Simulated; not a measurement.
# Au_C in C (Fd-3m), charge +1, part 2 of 2

Aim: the structure, spin and electronic states of Au_C in C (Fd-3m) with charge +1. The model is a cell of 128 host atoms with 1 C taken out and 1 Au put in.

Plane-wave PAW DFT, PBEsol; relaxation and single points of a defect supercell at fixed charge in a uniform background.

So far: Starting point; Relaxation, PBEsol.

## Step 3: Single point on the relaxed structure

Level of this step: plane-wave PAW DFT, PBEsol; single point of a charged defect supercell on the structure relaxed with PBEsol; PAW set soft_1.

The relaxed structure is kept and the sampling changed to a 2×2×2 shifted mesh. This run also reports how far each state near the gap is spread, and the spin density at the nuclei.

The sampling is now a 2×2×2 shifted mesh.

qp1_M2.point/input.yaml reads:

```yaml
crystal:
  checkpoint: "../qp1_M2.relax.run"
  host: checkpoint
total_charge: 1
basis:
  ecutwfc: 420
  xc_grid: 2
hamiltonian:
  xc: pbesol
  pseudopotentials: { kind: paw, paw: { folder: soft_1 }, xc_functional: pbe }
kpoints:
  mp_grid: { grid: [2, 2, 2], shift: [0.5, 0.5, 0.5] }
magnetization:
  spin_polarized: true
  initial_magnetization: 2
  spin_locking: { lock_magnetization: hard }
scf:
  occupations: { method: fermi_dirac, width: 0.01 }
  max_iter: 80
output:
  forces: true
  eigenvalues: true
  charged_corrections:
    epsilon: 5.87
    static_epsilon: 5.87
    defect_position: [0.5, 0.5, 0.5]
  eigenstates: { localisation: true }
  populations: true
  efg: {}
  band_densities: [{ bands: [v1, v1] }, { bands: [c1, c1] }]
  write_density: true
  write_potential: true
  volumetric_format: npy
checkpoint:
  read: "../qp1_M2.relax.run"
  write: "../qp1_M2.point.run"
  compress: false
  write_wavefunctions: false
  write_every: 100000
```

Command:

```bash
> dft run input.yaml --threads 4 --pin off --max-ram 7536MiB --backend cpu --events-out ev --progress --plain --runs-dir out
```

Numbers of over 12 decimals in the logs are rounded to 6 here.

Output:

```text
[...]
crystal.checkpoint: the structure is that of <dir>, a `relax` run, at its step 14: its result, under pbesol at a charge of 1 e; 128 atoms read, 0 with a starting moment; crystal.structure_sha256 for this input is
Au: output.efg is read without spin–orbit coupling, which moves field gradients at and beside such atoms by some per cent and up to a factor of two; PAW files take it under magnetization.noncollinear and magnetization.spin_orbit
[...]
Crystal: 128 atoms, lattice volume = 718.100 Å³
Basis set: ecut = 420 eV, 14163 PW (Γ), exchange–correlation on 144×144×144 points (8 copies of the dense FFT grid, shifted against one another)
Bands: 392, of which v1, the nominal top of the filled ones, is band 263 counted from 1 (262 counted from 0)
Symmetry: 1 space group operations
[...]
k-points: 4 of 8 (time reversal used)
[...]
Starting moments: Σ|m| = 2 μB on 128 of 128 sites; this step starts from the density that it was given
[...]
SCF iter   8: F=-44336.108272 eV  HF=-44336.108272 eV  |F-HF|=3.59e-9  |Δ(HF+E_count)|=   1.47e-8  Δρ=6.10e-7 (↑6.10e-7 ↓4.52e-7)  dr2=5.35e-9  dr2_m=8.54e-10  M=2.000 μB ∫|m|=2.100 μB  ethr=1.90e-11  ⟨swp⟩=14.6  Hψ=21082  notcnv=0
SCF 1 converged in 8 iterations: F = -44336.108272 eV  dr2 = 5.35e-9
[...]
SCF converged after 8 iterations
Stability checked in part: among states of this total moment the steps that led to this state did not find it unstable. No probe was made; neither looks for a lower state of another moment (fixed_total_moment; see scf.lower_state_search)
Magnetization: 2.0000 μB (264.0000 up, 262.0000 down)
Absolute magnetization: 2.1031 μB (∫|ρ↑−ρ↓|, with the PAW one-centre terms)
[...]
Per-site moments (μB) at R_I (Å): [(-9.299669221528317e-5, 0.634034), (0.000527995, 0.633723), (2.253556064645993e-5, 0.633501), [... 125 left out ...]
Free energy (F): -44336.108272 eV
[...]
Internal energy: -44336.108129 eV  (E = F + TS)
E sigma→0 (E₀):  -44336.108201 eV
Entropy (-TS):   -0.000143 eV (-0.001 meV/atom)
Fermi energy:    15.463828 (↑ 15.489782, ↓ 14.521072) eV
[...]
--- Forces (eV/Å), atoms counted from 1 ---
  atom   1  C      0.03044482     0.03214298     0.03818381
  atom   2  C     -0.02618372    -0.04198603    -0.03663262
  [... 50 atoms left out ...]
  atom  53  C      0.06039324     0.00391223    -0.00575871
  atom  54  C      0.12337759    -0.01778025     0.00616522
  atom  55  C      0.17832044    -0.16730306    -0.06612977
  [... 5 atoms left out ...]
  atom  61  C      0.19466549    -0.07439415    -0.18258442
  [... 16 atoms left out ...]
  atom  78  C     -0.28396753    -0.20318221     0.44985792
  [... 5 atoms left out ...]
  atom  84  C     -0.25006371     0.46117828    -0.23510798
  atom  85  Au     0.29744558     0.03839688     0.03755290
  atom  86  C     -0.10971618    -0.06220019    -0.05980053
  [... 22 atoms left out ...]
  atom 109  C     -0.02133742     0.09373704    -0.24293295
  [... 5 atoms left out ...]
  atom 115  C     -0.01846477    -0.23604815     0.08352764
  [... 13 atoms left out ...]
  max |Σ_I F_I| component: 1.94e-5 eV/Å
--- PAW observables at the nuclei: V_zz in 10²¹ V/m², potentials from the cell's mean, atoms counted from 1 ---
  [... 104 lines on atoms farther from the defect left out ...]
  atom  53  C  V_zz =    -0.370141   η = 0.8512   by run symmetry: allowed
            electrostatic potential = -419.602566 V   contact ρ = 860.096334 e/Å³   contact ρ_s (e/Å³): all electrons +0.005555, valence +0.010503
  atom  54  C  V_zz =    +1.600262   η = 0.1953   by run symmetry: allowed
[...]
atom  55  C  V_zz =    +0.305231   η = 0.1297   by run symmetry: allowed
[...]
atom  61  C  V_zz =    +0.305910   η = 0.1074   by run symmetry: allowed
[...]
atom  78  C  V_zz =    +0.762215   η = 0.4716   by run symmetry: allowed
[...]
atom  84  C  V_zz =    +0.748607   η = 0.4722   by run symmetry: allowed
[...]
atom  85  Au V_zz =   +39.785654   η = 0.9079   by run symmetry: allowed
[...]
atom  86  C  V_zz =    -0.889794   η = 0.1306   by run symmetry: allowed
[...]
atom 109  C  V_zz =    +0.381036   η = 0.3687   by run symmetry: allowed
[...]
atom 115  C  V_zz =    +0.383686   η = 0.3809   by run symmetry: allowed
[...]
--- Charged-cell corrections in eV (Makov–Payne, q = +1.000 e, ε = 5.870) ---
[...]
E_corr1          = +0.395605  (monopole, q²α_M/2εL)
[...]
--- Band table (eV; the first three rows and the last of 8) ---
[...]
[... further k-points left out ...]
--- Löwdin populations: 128 sites ---
  site symbol       q [e]    m [muB]
     0      C      3.9823    -0.0002
     1      C      3.9818     0.0009
  [... 50 atoms left out ...]
    52      C      3.9914    -0.0001
    53      C      4.0973     0.1576
    54      C      3.9991    -0.0013
  [... 5 atoms left out ...]
    60      C      3.9994    -0.0013
  [... 16 atoms left out ...]
    77      C      4.1317     0.2846
  [... 5 atoms left out ...]
    83      C      4.1320     0.2886
    84     Au     17.6981     0.2633
    85      C      4.2005     0.4557
  [... 22 atoms left out ...]
   108      C      4.0065    -0.0065
  [... 5 atoms left out ...]
   114      C      4.0065    -0.0066
  [... 13 atoms left out ...]
  spilling = 0.003456 (of n_electrons = 526.000000)
--- Band densities, each state counted as filled ---
  window                                       electrons  max residual (eV)  cut levels
  bands: [v1, v1]                    1.000000 + 1.000000             2.8e-4           0
  bands: [c1, c1]                    1.000000 + 1.000000             2.8e-4           0
```

It took 2.2 min on 4 threads of Intel Xeon Platinum 8488C (Sapphire Rapids), shared host; peak memory 5.7 GiB; 8 min of CPU time.

In the SCF lines HF is the Harris–Foulkes energy and dr2 the Hartree energy of the density residual, in eV; the loop may stop once dr2 is under the threshold and the program's other checks hold. Hψ counts applications of the Hamiltonian.

Under PBEsol at a 2×2×2 shifted mesh the largest force component on this structure is 0.46 eV/Å, so it isn't at rest in these settings.

States next to the filling edge at the first k-point, on the run's own zero (eigenstates.tsv). The participation number counts the atoms that a state is spread over, of 128; bands count from 0.

```
spin  band  energy (eV)  occupation  participation  largest share on  share
down   256       12.370        1.00          102.9                C6   0.02
down   257       12.670        1.00          116.1               C34   0.01
down   258       12.671        1.00          115.8               C10   0.01
down   259       13.130        1.00          115.5                C1   0.01
down   260       13.601        1.00          114.6                C1   0.01
down   261       13.604        1.00          115.0                C1   0.01
down   262       15.895        0.00            8.5               C86   0.26
down   263       15.966        0.00            9.2              Au85   0.19
down   264       16.073        0.00           10.7              Au85   0.19
down   265       18.463        0.00          114.0               C53   0.02
down   266       18.482        0.00          113.0               C76   0.02
  up   257       12.655        1.00          115.4                C4   0.01
  up   258       12.655        1.00          115.4               C10   0.01
  up   259       13.110        1.00          113.2                C1   0.01
  up   260       13.578        1.00          112.9                C1   0.01
  up   261       13.586        1.00          113.8                C1   0.01
  up   262       15.337        1.00            8.3               C86   0.27
  up   263       15.545        0.00            9.5              Au85   0.19
  up   264       15.766        0.00            9.6               C54   0.22
  up   265       18.448        0.00          114.0               C53   0.02
  up   266       18.466        0.00          107.0              C115   0.02
  up   267       18.471        0.00          115.4               C22   0.01
```

Under PBEsol at the first k-point of a 2×2×2 shifted mesh, the highest filled state is spin up, spread over 8 of 128 atoms, and the lowest empty one, 0.21 eV above it, is spin up, spread over 10 of 128 atoms.

Löwdin populations of the atoms near the centre, and their excess over far atoms of the same element, which can also hold differences between inequivalent host sites (the log counts sites from 0):

```csv
atom,distance from the centre (Å),electrons,excess
Au85,0.05,17.698,-
C54,1.84,4.097,0.115
C78,1.90,4.132,0.149
C84,1.91,4.132,0.150
C86,1.92,4.200,0.218
C55,2.54,3.999,0.017
C61,2.55,3.999,0.017
C109,2.56,4.006,0.024
```

The largest moments in the atoms' spheres: Au85 0.21, C86 0.19, C84 0.12, C78 0.12, C54 0.07, C88 0.02 μB.

Contact couplings A = (2/3) μ0 ge μB gN μN ρs / (2S h), for each element's most abundant magnetic isotope:

| atom | isotope | distance from the centre (Å) | contact spin density (e/Å³) | A (MHz) |
| --- | --- | --- | --- | --- |
| Au85 | 197Au | 0.05 | -6.20 | -35.7 |
| C88 | 13C | 3.92 | 0.197 | 16.4 |
| C94 | 13C | 3.92 | 0.196 | 16.3 |
| C118 | 13C | 3.92 | 0.191 | 15.9 |
| C90 | 13C | 3.93 | 0.164 | 13.7 |
| C72 | 13C | 3.92 | 0.162 | 13.5 |
| C82 | 13C | 3.92 | 0.155 | 12.9 |
| C86 | 13C | 1.92 | 0.154 | 12.8 |
| C70 | 13C | 3.92 | 0.153 | 12.7 |
| C114 | 13C | 3.92 | 0.136 | 11.4 |

Spin density in the ac plane at fractional y = 0.500, through the centre, with atoms of C and Au within 0.45 Å of it.

Ten even steps from '_' (-0.01 e/Å³) to '@' (0.20 e/Å³), each cell a mean:
```
____________________________..__________________________
________________________________________________________
________________________________________________________
____________________________......______________________
____________________________..::....____________________
________________________________________________________
________________________________________________________
______________________....________..____________________
__________________......::::::::......__________________
________________..::....----::--++::..______....________
______....________..::..--==**------..______..::________
________..__________..::--++@@@@::::..______......____..
____________________..::====##**::::..__________________
______________________..--==++++--::..__________________
________________________..::::........__________________
____________________________..::--::..__________________
______________________________..::::..__________________
________________________________________________________
________________________________________________________
____________________________....________________________
____________________________......__________....________
______________________________....____________..________
________________________________________________________
________________________________________________________
```
Columns run along a (10.1 Å), rows up along c (10.1 Å). Atoms in or near the plane, at fractional coordinates: C at (0.00, 0.00), C at (0.00, 0.25), C at (0.00, 0.50), C at (0.00, 0.75), C at (0.25, 0.00), C at (0.25, 0.25), C at (0.24, 0.50), C at (0.25, 0.75), C at (0.50, 0.00), C at (0.50, 0.24), Au at (0.51, 0.50), C at (0.50, 0.75), C at (0.75, 0.00), C at (0.75, 0.24) and more.

Electrostatic potential energy in the ac plane at fractional y = 0.500, through the centre, with atoms of C and Au within 0.45 Å of it. With pseudopotentials it is smooth inside the atoms' cores, unlike the true potential.

Ten even steps from '0' (-45 eV) to '9' (14 eV), each cell a mean:
```
0279984027998412799840279984
6689999668999876899986689999
8779999877999987799998779999
8647888864698886468888646888
5766853576685346668634756753
0488850048886103788500388850
0279983127998512799841279984
6689998668999976899997689999
8779999778999998789999779999
8647988767875578768888646888
5656753577862124788634666763
0478840048972111489610278850
0279983037995211279851169984
6689998668998632379997689999
8779999878999986789999779999
8646998864799998889998646898
5766853576686468778645766763
0488850048885004778510388850
0279983127998301799840179984
6689998668999865799986579999
8779999877999987799999779999
8646998864698886479988656898
5766863576685357568635755763
0488850048885003888500488850
```
Columns run along a (10.1 Å; values clipped at the 3rd and 97th percentile), rows up along c (10.1 Å). Atoms in or near the plane, at fractional coordinates: C at (0.00, 0.00), C at (0.00, 0.25), C at (0.00, 0.50), C at (0.00, 0.75), C at (0.25, 0.00), C at (0.25, 0.25), C at (0.24, 0.50), C at (0.25, 0.75), C at (0.50, 0.00), C at (0.50, 0.24), Au at (0.51, 0.50), C at (0.50, 0.75), C at (0.75, 0.00), C at (0.75, 0.24) and more.

Valence density in the ac plane at fractional y = 0.500, through the centre, with atoms of C and Au within 0.45 Å of it. It is the smooth field of the valence electrons, not physical close to the nuclei.

Ten steps, logarithmic in the rise over the least value, from '_' (0 e/Å³) to '@' (13 e/Å³), each cell a mean:
```
++++==::..--==++++==::..--==++++==::..--==++++--::..--==
==++==..____--==++==..____--==++==::____--==++==::____::
--====--..__..--====--..__::--====--..__..--====--..__..
--======--------======------========--------======------
++========++++++==========++++++========++++========++++
++++==----++++++++==----==++++++==----==++++++==--==++++
++++--::..--==++++--::..::==++++==::..--==++++==::..--==
==++--..__..--====--..____::======::____::==++==::____--
--====::....::====--::..::::::--==--::....--====--..__..
--======------======--==++++==========------======------
++++======++++++====--++##%%%%**==--====++++++======++++
++++==--==++++++++----==##@@@@%%**----==++++++==--==++++
++++==::::--++++++--..::++%%@@@@##==::::==++++==::..--==
==++==::____--====--..__::++######==..__::==++==::____::
--====--..__..--====::..__::--====--..__..--====--..__..
--======--------======--::::::------::::::--======------
++========++++++======================================++
++++==----++++++++==--==++++++++==--==++++++++==----++++
++++==::..--==++++==::..--==++++==::::--==++++==::..--==
==++==::____--==++==..__..--==++==::__..--==++==::____::
--====--..__..--====--..__::--====::..__..--====--..__..
--======--------======--------======--------======------
++==========++++==========++++++========++++==========++
++++==--==++++++++==--==++++++++==--==++++++++==--==++++
```
Columns run along a (10.1 Å), rows up along c (10.1 Å). Atoms in or near the plane, at fractional coordinates: C at (0.00, 0.00), C at (0.00, 0.25), C at (0.00, 0.50), C at (0.00, 0.75), C at (0.25, 0.00), C at (0.25, 0.25), C at (0.24, 0.50), C at (0.25, 0.75), C at (0.50, 0.00), C at (0.50, 0.24), Au at (0.51, 0.50), C at (0.50, 0.75), C at (0.75, 0.00), C at (0.75, 0.24) and more.

From the caveats of place-levels on the PBEsol run of this state at a 2×2×2 shifted mesh, each cut to its opening words:

- charge +1 (2 μB): how wide its charge is, is not read beside other atoms or cores, and a band state would take no correction

## Step 4: Outcome

```json
{
  "charge": "+1",
  "total moment": "2.00 μB, locked in the input",
  "energy gained in the first finished relaxation of this state as set up": "21.91 eV, from the randomly displaced start",
  "largest displacement from the ideal sites": "0.38 Å",
  "neighbours of Au85": "C 1.89, C 1.89, C 1.89, C 1.90, C 2.52, C 2.52, C 2.54, C 2.57, C 2.57, C 2.58, C 2.58, C 2.58 Å",
  "correction by place-levels, image charge and alignment (PBEsol)": "0.79 eV",
  "move of Au85 off its site": "0.05 Å",
  "highest filled state at the first k-point": "spin up, spread over 8 of 128 atoms",
  "lowest empty state at the first k-point": "0.21 eV above it, spin up, spread over 10 of 128 atoms"
}
```

In words: At charge +1 the cell relaxes by 21.91 eV from its start (a figure that depends in part on that start) in its first finished relaxation; after the last one (PBEsol) atoms stand up to 0.38 Å from the ideal sites; at the first k-point the highest filled state is spread over 8 of 128 atoms and the lowest empty one lies 0.21 eV above it. place-levels (PBEsol) holds charge +1 at 2 μB (lowest) and 0 μB (0.02 eV over the lowest), and puts (+1/0) at 1.46 eV above the valence top, with a gap of 4.02 eV. The energy fell by 21.910 eV from the randomly displaced start; against the sites as typed, C86 ends farthest off, by 0.38 Å, once the mean shift is taken out. Against a neutral run at the same places, place-levels reads the difference in charge as narrow (1.38 Å where it is widest against the cell, wide from 1.42 Å); the carrier so read can be that of either run. What this leaves open: PBEsol makes the gap too small and tends to spread out bound carriers; spin–orbit coupling, which can matter with heavy atoms, is left out; force components of up to 0.46 eV/Å remain in a run at the final settings.

[Logs are printed without paths, hosts, clocks, repeated set-up lines and the standing remarks that a program may print on its own settings, such as how far it seeks lower states.]

[Hosts, paths, dates, database ids (printed as entryN), source tags and the programs' standing remarks are cut or masked in the printed files.]

[A defect's name tells the site on which it was built; relaxed atoms can leave that site.]

[For some hosts the program warned that the k-mesh of the response run may be too coarse for force constants and the static dielectric constant; such warnings are not shown here.]
